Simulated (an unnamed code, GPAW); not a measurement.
**Optical response of a layer of SiSe2 (model structure)**

A sheet has no bulk dielectric constant, so the results for SiSe2 (model structure) are given per area. The structure is a model built here, which may or may not match a known phase. The cell is first relaxed with the unnamed code.

Main program and level: GPAW 26.7.0; DFT, PBE, plane-wave PAW (GPAW data sets), scalar-relativistic, RPA, optical limit.

## Step 1: Starting point

The cell holds 3 atoms: 2 Se and 1 Si. Its edges and angles: a = 3.558 Å, b = 3.558 Å, c = 29.505 Å, α = 90.0°, β = 90.0°, γ = 120.0°. All Sn replaced by Si in a single layer of SnSe2. Vacuum lies along c. The height across the vacuum is the one that the program set for its solve, not the one typed.

## Step 2: Relaxation

The structure was built or cut out here, so it is relaxed before any spectrum is computed.

This step: DFT, PBE, plane-wave PAW, default files, scalar-relativistic, relaxation (unnamed code).

input.yaml

```yaml
crystal:
  lattice:
    - [3.55760369, 0.0, 0.0]
    - [-1.77880185, 3.08097517, 0.0]
    - [0.0, 0.0, 19.055728]
  atoms:
    - { symbol: Se, position: [0.33333333, 0.66666667, 0.42515242] }
    - { symbol: Se, position: [0.66666667, 0.33333333, 0.57484758] }
    - { symbol: Si, position: [0.0, 0.0, 0.5] }
  periodic: [true, true, false]
kpoints:
  mp_grid: { grid: [7, 7, 1] }
scf:
  occupations: { method: fermi_dirac, width: 0.05 }
hamiltonian:
  xc: pbe
output:
  forces: true
  stress: true
relax:
  f_tol: 0.02
  max_steps: 50
  cell: {}
```

Started as:

```sh
$ dft run input.yaml --threads 1 --pin off --max-ram 4096MiB --backend cpu --events-out ev --progress --plain --runs-dir out
```

Numbers of over 12 decimals in the logs are rounded to 6 here.

The program printed:

```text
Warning: crystal.periodic: the lattice vector that does not repeat stood 0.000° off the slab's normal, 19.056 Å along it as the deck builds it. The run solves the slab on a vector along the normal, 29.505 Å long, with every atom where it was (on the deck's vector they left 16.20 Å outside them, and the widest stretch free of ions among them is 1.43 Å). A fractional position that the run reports is one of the run's ce [...]
crystal.periodic: the lattice vector that does not repeat stood 0.000° off the slab's normal, 19.056 Å along it as the deck builds it. The run solves the slab on a vector along the normal, 29.505 Å long, with every atom where it was (on the deck's vector they left 16.20 Å outside them, and the widest stretch free of ions among them is 1.43 Å). A fractional position that the run reports is one of the run's cell, which [...]
Engine: dft, aarch64-unknown-linux-gnu
Pseudopotentials: kind: paw
Pseudopotential: Se, paw, valence charge 16, recommended cutoff 420 eV (normal), Se.paw
Pseudopotential: Si, paw, valence charge 4, recommended cutoff 420 eV (normal), Si.paw
Functional definition: PBE
  parameter kappa = 0.804
  parameter beta = 0.066725
  exchange = pbe_x(kappa = kappa, mu = beta*pi^2/3)
  correlation = pbe_c(beta = beta)
Crystal: 3 atoms, lattice volume = 323.402 Å³
Basis set: ecut = 420 eV, 6273 PW (Γ), exchange–correlation on 48×48×400 points (8 copies of the dense FFT grid, shifted against one another)
Bands: 22, of which v1, the nominal top of the filled ones, is band 18 counted from 1 (17 counted from 0)
Symmetry: 12 space group operations
Space group: P-3m1 (ITA 164), of the structure as read, at distance tolerance 6.9e-5 Å
k-points: 8 of 49
Non-local potential: Se, projectors of the file, l = 0: 2, l = 1: 2, l = 2: 3, l = 3: 1
Non-local potential: Si, projectors of the file, l = 0: 2, l = 1: 2, l = 2: 2
PAW form: soft (Blöchl's): semilocal exchange-correlation on the pseudo side does not see the compensation charge
PAW one-centre angular grid: Se, 590 points (default); XC on 64 Gauss nodes
PAW one-centre angular grid: Si, 110 points (default); XC on 64 Gauss nodes
Initial density: superposition of atomic densities (neutral atoms: chi_scale 0, normalization atom), corrected by the library's trained network
Initial wavefunctions: pseudopotential atomic-orbital guess
Functional: x = pbe(κ = 0.804, μ = 0.219515), c = pbe(β = 0.066725)
SCF iter   1: F=—  HF=-11574.943958 eV  |F-HF|=—  |Δ(HF+E_count)|=         —  Δρ=8.87e-4  dr2=5.23e-3  ethr=1.77e-3  ⟨swp⟩=12.1  Hψ=1224  notcnv=0
preconditioner: auto → none  [insulator: Δε(μ)=0.674 eV  Ē_g=9.862 eV  σ=0.050 eV  W_gap=1.00  n_scr=16 (ndim 8)  ℏωp=8.3 eV  f_vac=0.773  D(μ)=0.01/eV (n_scr^D=0)  ε∞_Penn≈1.7]
SCF iter   2: F=—  HF=-11574.941862 eV  |F-HF|=—  |Δ(HF+E_count)|=   2.10e-3  Δρ=5.63e-4  dr2=2.67e-3  ethr=1.45e-5  ⟨swp⟩=3.9  Hψ=422  notcnv=0
SCF iter   3: F=—  HF=-11574.941708 eV  |F-HF|=—  |Δ(HF+E_count)|=   1.54e-4  Δρ=2.95e-4  dr2=3.26e-4  ethr=7.41e-6  ⟨swp⟩=2.8  Hψ=278  notcnv=0
SCF iter   4: F=—  HF=-11574.942102 eV  |F-HF|=—  |Δ(HF+E_count)|=   3.94e-4  Δρ=1.14e-4  dr2=3.12e-5  ethr=9.04e-7  ⟨swp⟩=3.0  Hψ=284  notcnv=0
SCF iter   5: F=—  HF=-11574.942139 eV  |F-HF|=—  |Δ(HF+E_count)|=   3.64e-5  Δρ=3.13e-5  dr2=1.95e-6  ethr=8.66e-8  ⟨swp⟩=3.4  Hψ=288  notcnv=0
SCF iter   6: F=—  HF=-11574.942145 eV  |F-HF|=—  |Δ(HF+E_count)|=   5.80e-6  Δρ=4.51e-6  dr2=1.21e-7  ethr=5.41e-9  ⟨swp⟩=3.1  Hψ=318  notcnv=0
SCF iter   7: F=-11574.942145 eV  HF=-11574.942145 eV  |F-HF|=2.19e-9  |Δ(HF+E_count)|=   3.61e-8  Δρ=1.53e-6  dr2=1.09e-8  ethr=2.78e-10  ⟨swp⟩=6.5  Hψ=762  notcnv=0
SCF 1 converged in 7 iterations: F = -11574.942145 eV  dr2 = 1.09e-8
  greatest PAW one-centre occupation: 1.000 electrons in one spin orbital (limit 2), on the Se atom at site 1 (counted from 0), in its partial waves of l = 2
relax step   1: F+E_penalty+E_count = -11574.94214466 eV  Δ(F+E_penalty+E_count) = +0.000e0 eV  max|allowed force component| = 1.087e-2 eV/Å  Δτ_max = 0.0000 Å  P = -1.468 N/m  Ω = 323.402 Å³  fix = [c, alpha, beta]  reactions: c -0.000 N/m  (7 SCF iters, dr2 threshold 1.00e-7 eV, accepted)
Crystal: 3 atoms, lattice volume = 313.862 Å³
Basis set: ecut = 420 eV, 6141 PW (Γ), exchange–correlation on 48×48×400 points (8 copies of the dense FFT grid, shifted against one another)
Initial density: handed on by an earlier stage of this run
Initial wavefunctions: those handed on with the density
iter 1 solved again at ethr=1.24e-5 eV; its pass at ethr=3.10e-3 eV (dr2=4.46e-3 eV) is discarded
SCF iter   1: F=—  HF=-11574.951899 eV  |F-HF|=—  |Δ(HF+E_count)|=         —  Δρ=9.77e-4  dr2=5.04e-3  ethr=1.24e-5  ⟨swp⟩=3.0  Hψ=1298  notcnv=0
preconditioner: auto → none  [insulator: Δε(μ)=0.556 eV  Ē_g=9.932 eV  σ=0.050 eV  W_gap=0.99  n_scr=16 (ndim 8)  ℏωp=8.4 eV  f_vac=0.769  D(μ)=0.04/eV (n_scr^D=0)  ε∞_Penn≈1.7]
SCF iter   2: F=—  HF=-11574.950553 eV  |F-HF|=—  |Δ(HF+E_count)|=   1.35e-3  Δρ=5.09e-4  dr2=1.78e-3  ethr=1.24e-5  ⟨swp⟩=3.0  Hψ=305  notcnv=0
SCF iter   3: F=—  HF=-11574.950308 eV  |F-HF|=—  |Δ(HF+E_count)|=   2.45e-4  Δρ=2.54e-4  dr2=6.59e-4  ethr=4.94e-6  ⟨swp⟩=3.0  Hψ=283  notcnv=0
SCF iter   4: F=—  HF=-11574.950162 eV  |F-HF|=—  |Δ(HF+E_count)|=   1.46e-4  Δρ=7.70e-5  dr2=1.03e-5  ethr=1.83e-6  ⟨swp⟩=3.0  Hψ=260  notcnv=0
SCF iter   5: F=—  HF=-11574.950149 eV  |F-HF|=—  |Δ(HF+E_count)|=   1.28e-5  Δρ=2.37e-5  dr2=2.03e-6  ethr=2.87e-8  ⟨swp⟩=3.2  Hψ=306  notcnv=0
SCF iter   6: F=-11574.950149 eV  HF=-11574.950149 eV  |F-HF|=1.19e-8  |Δ(HF+E_count)|=   5.78e-8  Δρ=2.82e-6  dr2=1.07e-8  ethr=8.33e-10  ⟨swp⟩=4.8  Hψ=969  notcnv=0
SCF 2 converged in 6 iterations: F = -11574.950149 eV  dr2 = 1.07e-8
relax step   2: F+E_penalty+E_count = -11574.95014916 eV  Δ(F+E_penalty+E_count) = -8.005e-3 eV  max|allowed force component| = 2.705e-1 eV/Å  Δτ_max = 0.0311 Å  P = -0.113 N/m  Ω = 313.862 Å³  energy of the carried Pulay correction = +1.458e-4 eV  fix = [c, alpha, beta]  reactions: c -0.000 N/m  (6 SCF iters, dr2 threshold 3.00e-7 eV, accepted)
Crystal: 3 atoms, lattice volume = 308.798 Å³
Basis set: ecut = 420 eV, 6009 PW (Γ), exchange–correlation on 48×48×400 points (8 copies of the dense FFT grid, shifted against one another)
iter 1 solved again at ethr=2.39e-5 eV; its pass at ethr=3.10e-3 eV (dr2=8.60e-3 eV) is discarded
SCF iter   1: F=—  HF=-11574.927784 eV  |F-HF|=—  |Δ(HF+E_count)|=         —  Δρ=1.72e-3  dr2=1.01e-2  ethr=2.39e-5  ⟨swp⟩=3.4  Hψ=1294  notcnv=0
preconditioner: auto → none  [insulator: Δε(μ)=0.672 eV  Ē_g=10.214 eV  σ=0.050 eV  W_gap=1.00  n_scr=16 (ndim 8)  ℏωp=8.5 eV  f_vac=0.773  D(μ)=0.01/eV (n_scr^D=0)  ε∞_Penn≈1.7]
SCF iter   2: F=—  HF=-11574.925845 eV  |F-HF|=—  |Δ(HF+E_count)|=   1.94e-3  Δρ=7.28e-4  dr2=3.19e-3  ethr=2.39e-5  ⟨swp⟩=2.2  Hψ=263  notcnv=0
SCF iter   3: F=—  HF=-11574.925469 eV  |F-HF|=—  |Δ(HF+E_count)|=   3.77e-4  Δρ=4.50e-4  dr2=1.28e-3  ethr=8.86e-6  ⟨swp⟩=3.5  Hψ=313  notcnv=0
SCF iter   4: F=—  HF=-11574.925253 eV  |F-HF|=—  |Δ(HF+E_count)|=   2.15e-4  Δρ=1.07e-4  dr2=1.91e-5  ethr=3.56e-6  ⟨swp⟩=2.2  Hψ=244  notcnv=0
SCF iter   5: F=—  HF=-11574.925200 eV  |F-HF|=—  |Δ(HF+E_count)|=   5.38e-5  Δρ=1.63e-5  dr2=2.03e-6  ethr=5.30e-8  ⟨swp⟩=4.2  Hψ=401  notcnv=0
SCF iter   6: F=-11574.925199 eV  HF=-11574.925199 eV  |F-HF|=1.96e-9  |Δ(HF+E_count)|=   3.57e-7  Δρ=2.78e-6  dr2=2.12e-8  ethr=8.33e-10  ⟨swp⟩=7.8  Hψ=776  notcnv=0
SCF 3 converged in 6 iterations: F = -11574.925199 eV  dr2 = 2.12e-8
relax step   3: F+E_penalty+E_count = -11574.92519930 eV  Δ(F+E_penalty+E_count) = +2.495e-2 eV  max|allowed force component| = 5.774e-1 eV/Å  Δτ_max = 0.0566 Å  P = +1.844 N/m  Ω = 308.798 Å³  energy of the carried Pulay correction = +2.249e-4 eV  fix = [c, alpha, beta]  (6 SCF iters, dr2 threshold 3.00e-7 eV, rejected (line search))
[...]
relax step   4: F+E_penalty+E_count = -11574.95593473 eV  Δ(F+E_penalty+E_count) = -5.786e-3 eV  max|allowed force component| = 7.625e-3 eV/Å  Δτ_max = 0.0217 Å  P = -0.064 N/m  Ω = 315.064 Å³  energy of the carried Pulay correction = +1.272e-4 eV  fix = [c, alpha, beta]  reactions: c -0.000 N/m  (9 SCF iters, accepted)
[...]
relax step   5: F+E_penalty+E_count = -11574.95596227 eV  Δ(F+E_penalty+E_count) = -2.754e-5 eV  max|allowed force component| = 3.549e-4 eV/Å  Δτ_max = 0.0003 Å  P = +0.000 N/m  Ω = 314.756 Å³  energy of the carried Pulay correction = +1.319e-4 eV  fix = [c, alpha, beta]  reactions: c +0.000 N/m  (5 SCF iters, dr2 threshold 6.28e-9 eV, accepted)
Initial wavefunctions: pseudopotential atomic-orbital guess (no wavefunctions were taken with the density)
iter 1 solved again at ethr=5.18e-7 eV; its pass at ethr=3.10e-3 eV (dr2=1.86e-4 eV) is discarded
SCF iter   1: F=—  HF=-11574.955874 eV  |F-HF|=—  |Δ(HF+E_count)|=         —  Δρ=6.12e-6  dr2=2.52e-8  ethr=5.18e-7  ⟨swp⟩=5.4  Hψ=1845  notcnv=0
eigensolver tolerance schedule: the retry pair's looser diagonalisation over-reported the residual by 7388.13 of it (diagonalisation noise at an unbounded share of the residual, at the tolerance the schedule requests for it); recorded, not acted on — ethr = c·dr2/N_el stays at c = 1.0e-1
SCF iter   2: F=—  HF=-11574.955839 eV  |F-HF|=—  |Δ(HF+E_count)|=   3.46e-5  Δρ=3.46e-6  dr2=3.44e-8  ethr=7.01e-11  ⟨swp⟩=5.2  Hψ=580  notcnv=0
SCF iter   3: F=—  HF=-11574.955839 eV  |F-HF|=—  |Δ(HF+E_count)|=   1.87e-8  Δρ=2.14e-6  dr2=3.03e-8  ethr=7.01e-11  ⟨swp⟩=3.6  Hψ=320  notcnv=0
SCF iter   4: F=—  HF=-11574.955839 eV  |F-HF|=—  |Δ(HF+E_count)|=   2.90e-9  Δρ=9.07e-7  dr2=4.91e-10  ethr=7.01e-11  ⟨swp⟩=2.1  Hψ=225  notcnv=0
SCF iter   5: F=—  HF=-11574.955839 eV  |F-HF|=—  |Δ(HF+E_count)|=   1.94e-9  Δρ=8.67e-8  dr2=1.55e-11  ethr=1.00e-12  ⟨swp⟩=8.4  Hψ=1240  notcnv=0
SCF iter   6: F=-11574.955839 eV  HF=-11574.955839 eV  |F-HF|=3.64e-12  |Δ(HF+E_count)|=  1.64e-11  Δρ=3.10e-8  dr2=4.34e-12  ethr=1.00e-12  ⟨swp⟩=6.9  Hψ=840  notcnv=0
SCF 6 converged in 6 iterations: F = -11574.955839 eV  dr2 = 4.34e-12
relax step   6: F+E_penalty+E_count = -11574.95583936 eV  Δ(F+E_penalty+E_count) = +1.229e-4 eV  max|allowed force component| = 3.746e-4 eV/Å  Δτ_max = 0.0000 Å  P = -0.000 N/m  Ω = 314.756 Å³  fix = [c, alpha, beta]  reactions: c -0.000 N/m  stress off target by 4.12e-4 N/m on what of the cell is left free  SCF on the basis re-selected at this cell (its energy is not comparable with the rows above)  (6 SCF iters)
basis re-selected at this cell: Δ(F+E_penalty+E_count) = +1.229e-4 eV, ΔP = -0.001 N/m vs the last step (what re-selecting the basis moved, of the pressure what is left beyond the Pulay correction that the steps carried, after the strain that the cell walked since its last selection, with what the two solves' SCF thresholds leave and, on support functions, any second-order correction that the steps lacked; it is no m [...]
SCF converged after 6 iterations
Free energy (F): -11574.955839 eV
Harris-Foulkes:  -11574.955839 eV  (|F-HF|=3.64e-12)
Internal energy: -11574.955458 eV  (E = F + TS)
E sigma→0 (E₀):  -11574.955649 eV
Entropy (-TS):   -0.000382 eV (-0.127 meV/atom)
Fermi energy:    -5.350680 eV
--- Per-component energies (eV) ---
  E_band       = -1233.868463
  E_kinetic    = 279.883190
  E_local      = -67842.482243  (includes V_loc(G=0)·N_el)
  E_nonlocal   = -1167.929673
  E_hartree    = 33652.562635
  E_xc         = -264.391298
  E_vxc        = -244.260501  (∫ρ·V_xc dr)
  E_paw        = -4334.903788  (= ΣΔE_a)
  E_vpaw       = 435.796913  (= ΣTr[D̂ρ^β])
  E_aug_tail   = -0.001209  (compensation charges beyond the density's cutoff)
  E_ewald      = 28102.306927
  E_smearing   = -0.000382  (= −TS)
  E_closure    = -0.000000  (closes the sum)
  Σ components = -11574.955839   (vs F -11574.955839, Δ=0.00e0)
--- Forces (eV/Å), atoms counted from 1 ---
  atom   1  Se     0.00000000    -0.00000000    -0.00037462
  atom   2  Se    -0.00000000     0.00000000     0.00037462
  atom   3  Si     0.00000000     0.00000000     0.00000000
  max |Σ_I F_I| component: 4.63e-18 eV/Å
--- 2D stress c σ (N/m, compression-positive) ---
       -0.000412      -0.000000       0.000000
       -0.000000      -0.000412      -0.000000
        0.000000      -0.000000      -0.000000
  P = ½ c Tr σ = -0.0004 N/m
--- Relaxed structure (5 steps of the walk, 4 accepted, 1 SCFs on fresh bases) ---
  F+E_penalty+E_count = -11574.95583936 eV   max|allowed force component| = 3.746e-4 eV/Å   (the final SCF, on the basis selected at the relaxed cell)
  cell:  # Å, volume = 314.7560 Å³
    - [3.509726, 2.847901624213182e-9, 0]
    - [-1.754863, 3.039511, 0]
    - [0, 0, 29.505101]
  atoms:
    - { symbol: Se, position: [0.333333, 0.666667, 0.274273] }
    - { symbol: Se, position: [0.666667, 0.333333, 0.371573] }
    - { symbol: Si, position: [0, 0, 0.322923] }
```

It took 17 s on 1 thread of Arm Neoverse V2, shared host; peak memory 0.46 GiB.

With the open boundary the program solves in a cell lengthened to 29.5 Å along the normal; volumes below are of that cell.

Step by step:

| step | energy less that of the first step (eV) | largest force component (eV/Å) | volume (Å³) |
| --- | --- | --- | --- |
| 1 | 0.0000 | 0.0109 | 323.40 |
| 2 | -0.0080 | 0.2705 | 313.86 |
| 3 | 0.0169 | 0.5774 | 308.80 |
| 4 | -0.0138 | 0.0076 | 315.06 |
| 5 | -0.0138 | 0.0004 | 314.76 |
| 6* | -0.0137 | 0.0004 | 314.76 |

Relaxation steps marked * repeat the geometry before them on a plane-wave basis chosen anew for their cell, so energy and pressure can jump there. Relaxation step 3 was tried and not accepted.

Forces are held to the 12 operations that the run works with; a distortion that breaks them can't arise in this run.

| cell as run | before | after | change |
| --- | --- | --- | --- |
| a (Å) | 3.558 | 3.510 | -1.3 % |
| b (Å) | 3.558 | 3.510 | -1.3 % |

The relaxed structure:

```xyz
3
Lattice="3.5097 0.0000 0.0000 -1.7549 3.0395 0.0000 0.0000 0.0000 29.5051" Properties=species:S:1:pos:R:3
Se    0.0000    2.0263    8.0924
Se    1.7549    1.0132   10.9633
Si    0.0000    0.0000    9.5279
```

The relaxation ends with a largest force component of 3.8e-4 eV/Å.

(Continued in part 2 of 2.)

[Machine, clock and banner lines and Python warnings are left out of the logs.]

[Logs are printed without paths, hosts, clocks, repeated set-up lines and the standing remarks that a program may print on its own settings, such as how far it seeks lower states.]

[Hosts, paths, dates, database ids (printed as entryN), source tags and the programs' standing remarks are cut or masked in the printed files.]
